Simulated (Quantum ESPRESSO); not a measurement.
# Magnetic state of NdMg2 from several starts

Does NdMg2 prefer parallel or opposed moments, or none?

Calculated with Quantum ESPRESSO 7.5; PBE; plane waves with SSSP 1.3 efficiency PBE potentials, no spin-orbit coupling.

Most raw output is cut from this account.

### 1. Set-up

It takes space group Fd-3m (No. 227, cubic). The conventional cell has a = 8.671 Å, b = 8.671 Å, c = 8.671 Å, α = 90.00°, β = 90.00°, γ = 90.00°. Nearest to Nd lie 12 Mg at 3.59 Å and 4 Nd at 3.75 Å. Mg has 6 Mg at 3.07 Å and 6 Nd at 3.59 Å nearest. Farther neighbours are not listed.

The cell comes from the Crystallography Open Database.

### 2. Start 1: ferro ++

The signs are those of the starting moments on the seeded atoms, the atoms that are given a moment.

File pw.in:

```
&CONTROL
  calculation = 'scf'
  prefix = 'pwscf'
  outdir = './tmp'
  pseudo_dir = './pseudo'
  disk_io = 'nowf'
/
&SYSTEM
  ibrav = 0
  nat = 6
  ntyp = 2
  ecutwfc = 50
  ecutrho = 400
  nbnd = 30
  occupations = 'smearing'
  smearing = 'fd'
  degauss = 0.00734986
  nspin = 2
  starting_magnetization(1) = 0.2143
  starting_magnetization(2) = 0
/
&ELECTRONS
  conv_thr = 6d-11
  electron_maxstep = 150
  mixing_beta = 0.3
/
ATOMIC_SPECIES
Nd    144.2420 Nd.paw.z_14.atompaw.wentzcovitch.v1.2.upf
Mg     24.3050 Mg.pbe-n-kjpaw_psl.0.3.0.UPF
CELL_PARAMETERS angstrom
   0.0000000000    4.3355000000    4.3355000000
   4.3355000000    0.0000000000    4.3355000000
   4.3355000000    4.3355000000    0.0000000000
ATOMIC_POSITIONS crystal
Nd      0.0000000000    0.0000000000    0.0000000000
Nd      0.2500000000    0.2500000000    0.2500000000
Mg      0.6250000000    0.6250000000    0.6250000000
Mg      0.1250000000    0.6250000000    0.6250000000
Mg      0.6250000000    0.6250000000    0.1250000000
Mg      0.6250000000    0.1250000000    0.6250000000
K_POINTS automatic
6 6 6 0 0 0
```

Run with:

```bash
OMP_NUM_THREADS=1 mpirun -n 2 pw.x -nk 2 -in pw.in > pw.out
```

It took 7.7 min on 2 MPI ranks of Intel Xeon Platinum 8559C (Emerald Rapids), shared host; peak memory 1.7 GiB.

Spin moment in the atom's sphere by atom:

```tsv
atom	spin moment in the atom's sphere (μB)
Nd1	3.60
Nd2	3.60
Mg3	0.01
Mg4	0.01
Mg5	0.01
Mg6	0.01
```

Read from the output:

```yaml
smearing_term_ts: 0.9052 eV
magnetization: 7.837 μB
absolute_magnetization: 7.938 μB
final_state: ferromagnetic
```

Spin density in the ac plane of a cell with a along [110], b along [-110] and c along [001] of the cube at fractional y = 0.000, with atoms of Nd and Mg within 0.2 Å of it.

Ten even steps from '0' (0.0 e/Å³) to '9' (4.3 e/Å³), each cell a mean:
```
00000000000000000000000000000000000
00000000000000000000000000000000000
00000000000000000000000000000000000
00000000000000000000000000000000000
00000001441000000000000003430000000
00000003983000000000000016961000000
00000002772000000000000015851000000
00000000220000000000000001210000000
00000000000000000000000000000000000
00000000000000000000000000000000000
42000000000000002431000000000000013
94000000000000015972000000000000027
73000000000000004761000000000000026
21000000000000001210000000000000001
00000000000000000000000000000000000
00000000000000000000000000000000000
00000000000000000000000000000000000
00000000000000000000000000000000000
00000000000000000000000000000000000
00000000000000000000000000000000000
00000000000000000000000000000000000
00000000000000000000000000000000000
00000000000000000000000000000000000
00000000000000000000000000000000000
```
Columns run along a (12.3 Å), rows up along c (8.7 Å), edges of the conventional cell, whose origin can differ from the input's. Atoms in or near the plane, at fractional coordinates: Nd at (0.00, 0.50), Nd at (0.50, 0.50), Nd at (0.25, 0.75), Nd at (0.75, 0.75), Mg at (0.12, 0.12), Mg at (0.62, 0.12), Mg at (0.38, 0.12), Mg at (0.88, 0.12).

Valence density in the ac plane of a cell with a along [110], b along [-110] and c along [001] of the cube at fractional y = 0.000, with atoms of Nd and Mg within 0.2 Å of it. It is the smooth field of the valence electrons, not physical close to the nuclei.

Ten steps, logarithmic in the rise over the least value, from '0' (0.0 e/Å³) to '9' (5.4 e/Å³), each cell a mean:
```
11111111111111111111111111111111111
11111111111111111111111111111111111
11111123443211111111111123432111111
11111246776421111111111356765311111
11111368998531111111112478987421111
11111369999631111111112589998521111
11001368998631001111012579997521011
11101257887521011111001368886310011
43210134554310123443100245654200134
76420012222100246775310112321101357
98631001111001368997521011111012579
99741111111112479998631011111013689
99741111111111479998521111111113589
87531111111111357886421111111112468
65311111111111135654211111111111245
32111111111111112322111111111111122
11111111111111111111111111111111111
11111111111111111111111111111111111
11110011111100111111100111111100111
11000001111000001111000011111000011
11002101111012001111012001110021011
11001001111001001111011011110011011
11100011111100011111000011111000011
11111111111111111111111111111111111
```
Columns run along a (12.3 Å), rows up along c (8.7 Å), edges of the conventional cell, whose origin can differ from the input's. Atoms in or near the plane, at fractional coordinates: Nd at (0.00, 0.50), Nd at (0.50, 0.50), Nd at (0.25, 0.75), Nd at (0.75, 0.75), Mg at (0.12, 0.12), Mg at (0.62, 0.12), Mg at (0.38, 0.12), Mg at (0.88, 0.12).

### 3. Run 2 (antiferro +−)

Edit pw.in of step 2 so:

```diff
@@ -10,6 +10,6 @@
   nat = 6
-  ntyp = 2
+  ntyp = 3
   ecutwfc = 50
   ecutrho = 400
-  nbnd = 30
+  nbnd = 27
   occupations = 'smearing'
@@ -19,3 +19,4 @@
   starting_magnetization(1) = 0.2143
-  starting_magnetization(2) = 0
+  starting_magnetization(2) = -0.2143
+  starting_magnetization(3) = 0
 /
@@ -27,3 +28,4 @@
 ATOMIC_SPECIES
-Nd    144.2420 Nd.paw.z_14.atompaw.wentzcovitch.v1.2.upf
+Nd1   144.2420 Nd.paw.z_14.atompaw.wentzcovitch.v1.2.upf
+Nd2   144.2420 Nd.paw.z_14.atompaw.wentzcovitch.v1.2.upf
 Mg     24.3050 Mg.pbe-n-kjpaw_psl.0.3.0.UPF
@@ -34,4 +36,4 @@
 ATOMIC_POSITIONS crystal
-Nd      0.0000000000    0.0000000000    0.0000000000
-Nd      0.2500000000    0.2500000000    0.2500000000
+Nd1     0.0000000000    0.0000000000    0.0000000000
+Nd2     0.2500000000    0.2500000000    0.2500000000
 Mg      0.6250000000    0.6250000000    0.6250000000
```

Wall time 14 min (2 MPI ranks); peak memory 1.7 GiB; 27 min of CPU time.

Spin moment in the atom's sphere by atom:

```tsv
atom	spin moment in the atom's sphere (μB)
Nd1	3.47
Nd2	-3.47
Mg3	0.00
Mg4	0.00
Mg5	0.00
Mg6	0.00
```

Numbers from this step:

```yaml
smearing_term_ts: 0.9677 eV
magnetization: 0 μB
absolute_magnetization: 7.231 μB
final_state: antiferromagnetic
```

Spin density in the ac plane of a cell with a along [110], b along [-110] and c along [001] of the cube at fractional y = 0.000, with atoms of Nd and Mg within 0.2 Å of it.

Ten even steps from '0' (-4.3 e/Å³) to '9' (4.2 e/Å³), each cell a mean:
```
55555555555555555555555555555555555
55555555555555555555555555555555555
55555555555555555555555555555555555
55555554444555555555555544444555555
55555544224455555555555543234555555
55555543003455555555555441014455555
55555543113455555555555442024455555
55555544334455555555555544344555555
55555554444555555555555554445555555
55555555555555555555555555555555555
76555555555555556765555555555555556
97555555555555557986555555555555569
97555555555555557986555555555555568
65555555555555555665555555555555556
55555555555555555555555555555555555
55555555555555555555555555555555555
55555555555555555555555555555555555
55555555555555555555555555555555555
55555555555555555555555555555555555
55555555555555555555555555555555555
55555555555555555555555555555555555
55555555555555555555555555555555555
55555555555555555555555555555555555
55555555555555555555555555555555555
```
Columns run along a (12.3 Å), rows up along c (8.7 Å), edges of the conventional cell, whose origin can differ from the input's. Atoms in or near the plane, at fractional coordinates: Nd at (0.00, 0.50), Nd at (0.50, 0.50), Nd at (0.25, 0.75), Nd at (0.75, 0.75), Mg at (0.12, 0.12), Mg at (0.62, 0.12), Mg at (0.38, 0.12), Mg at (0.88, 0.12).

Valence density in the ac plane of a cell with a along [110], b along [-110] and c along [001] of the cube at fractional y = 0.000, with atoms of Nd and Mg within 0.2 Å of it. It is the smooth field of the valence electrons, not physical close to the nuclei.

Values in e/Å³, 13 rows by 16 columns, each cell a mean:
```
0.1 0.1 0.1 0.1 0.1 0.1 0.1 0.1 0.1 0.1 0.1 0.1 0.1 0.1 0.1 0.1
0.1 0.1 0.1 0.5 0.6 0.1 0.1 0.1 0.1 0.1 0.1 0.5 0.6 0.1 0.1 0.1
0.1 0.1 0.3 2.7 3.4 0.6 0.1 0.1 0.1 0.1 0.3 2.7 3.4 0.6 0.1 0.1
0.1 0.1 0.4 3.3 4.0 0.7 0.1 0.1 0.1 0.1 0.4 3.3 4.0 0.7 0.1 0.1
0.3 0.1 0.1 0.8 1.0 0.2 0.1 0.3 0.3 0.1 0.1 0.8 1.0 0.2 0.1 0.3
2.5 0.4 0.1 0.1 0.1 0.1 0.2 2.1 2.5 0.4 0.1 0.1 0.1 0.1 0.2 2.1
4.4 0.8 0.1 0.1 0.1 0.1 0.4 3.6 4.4 0.8 0.1 0.1 0.1 0.1 0.4 3.6
1.7 0.3 0.1 0.1 0.1 0.1 0.2 1.4 1.7 0.3 0.1 0.1 0.1 0.1 0.2 1.4
0.2 0.1 0.1 0.1 0.1 0.1 0.1 0.2 0.2 0.1 0.1 0.1 0.1 0.1 0.1 0.2
0.1 0.1 0.1 0.1 0.1 0.1 0.1 0.1 0.1 0.1 0.1 0.1 0.1 0.1 0.1 0.1
0.1 0.1 0.1 0.1 0.1 0.1 0.1 0.1 0.1 0.1 0.1 0.1 0.1 0.1 0.1 0.1
0.1 0.1 0.1 0.1 0.1 0.1 0.1 0.1 0.1 0.1 0.1 0.1 0.1 0.1 0.1 0.1
0.1 0.1 0.1 0.1 0.1 0.1 0.1 0.1 0.1 0.1 0.1 0.1 0.1 0.1 0.1 0.1
```
Columns run along a (12.3 Å), rows up along c (8.7 Å), edges of the conventional cell, whose origin can differ from the input's. Atoms in or near the plane, at fractional coordinates: Nd at (0.00, 0.50), Nd at (0.50, 0.50), Nd at (0.25, 0.75), Nd at (0.75, 0.75), Mg at (0.12, 0.12), Mg at (0.62, 0.12), Mg at (0.38, 0.12), Mg at (0.88, 0.12).

### 4. Run 3, typed as no spin polarisation

Edit pw.in of step 3 so:

```diff
@@ -10,3 +10,3 @@
   nat = 6
-  ntyp = 3
+  ntyp = 2
   ecutwfc = 50
@@ -17,6 +17,2 @@
   degauss = 0.00734986
-  nspin = 2
-  starting_magnetization(1) = 0.2143
-  starting_magnetization(2) = -0.2143
-  starting_magnetization(3) = 0
 /
@@ -28,4 +24,3 @@
 ATOMIC_SPECIES
-Nd1   144.2420 Nd.paw.z_14.atompaw.wentzcovitch.v1.2.upf
-Nd2   144.2420 Nd.paw.z_14.atompaw.wentzcovitch.v1.2.upf
+Nd    144.2420 Nd.paw.z_14.atompaw.wentzcovitch.v1.2.upf
 Mg     24.3050 Mg.pbe-n-kjpaw_psl.0.3.0.UPF
@@ -36,4 +31,4 @@
 ATOMIC_POSITIONS crystal
-Nd1     0.0000000000    0.0000000000    0.0000000000
-Nd2     0.2500000000    0.2500000000    0.2500000000
+Nd      0.0000000000    0.0000000000    0.0000000000
+Nd      0.2500000000    0.2500000000    0.2500000000
 Mg      0.6250000000    0.6250000000    0.6250000000
```

Wall time 6.2 min (2 MPI ranks); peak memory 1.6 GiB.

Read from the output:

```
smearing term TS : 1.301 eV
final state      : non-magnetic (no spin polarisation)
```

### 5. Ranking

An order is kept where moments of 0.15 μB or more survive with the typed signs; meshes match where a doubled cell samples the same k points as the first cell.

Orders:

```tsv
start	final state	typed order kept	energy over the lowest (meV a seeded atom)	largest site moment (μB)	net moment (μB a cell of the first run)	mesh matched	CPU time (s)
ferro ++	ferromagnetic	yes	0	3.602	7.837	yes	922.8
antiferro +-	antiferromagnetic	yes	54.12	3.471	0	yes	1628
no spin polarisation	non-magnetic	-	1497	0	0	yes	739.4
```

### 6. What came out

| Item | Value |
| --- | --- |
| lowest state found | ferromagnetic (from ferro ++) |
| largest site moment | 3.60 μB |
| next state with moments | antiferromagnetic, 54.1 meV a seeded atom higher |
| state without moments | 1497 meV a seeded atom higher |

Forming the moments gains more than four times the spread of the orders, as local moments do. The smearing terms TS of the orders run from 453 to 484 meV a seeded atom, so the differences would change at a smaller width: an order with a larger TS is lowered more by the smearing. Only these 3 starts were compared; other wavevectors, canted and longer-period orders were not. Open 4f shells have many stationary orbital fillings, so the state need not be the lowest, and spin-only moments miss the orbital part. Without a U the 4f states are treated as itinerant, which they seldom are. Energies are free energies at an electronic temperature of 1160 K, which lowers moments and differences where the moments are itinerant.

[Logs and program files are shortened in this print: banners, set-up blocks, solver, clock and traceback lines can be left out without a mark of their own.]

[Logs are printed without paths, hosts, clocks, repeated set-up lines and the standing remarks that a program may print on its own settings, such as how far it seeks lower states.]

[Hosts, paths, dates, database ids (printed as entryN), source tags and the programs' standing remarks are cut or masked in the printed files.]

[Where a cell is said to come from a database of computed structures, the database is the Materials Project.]
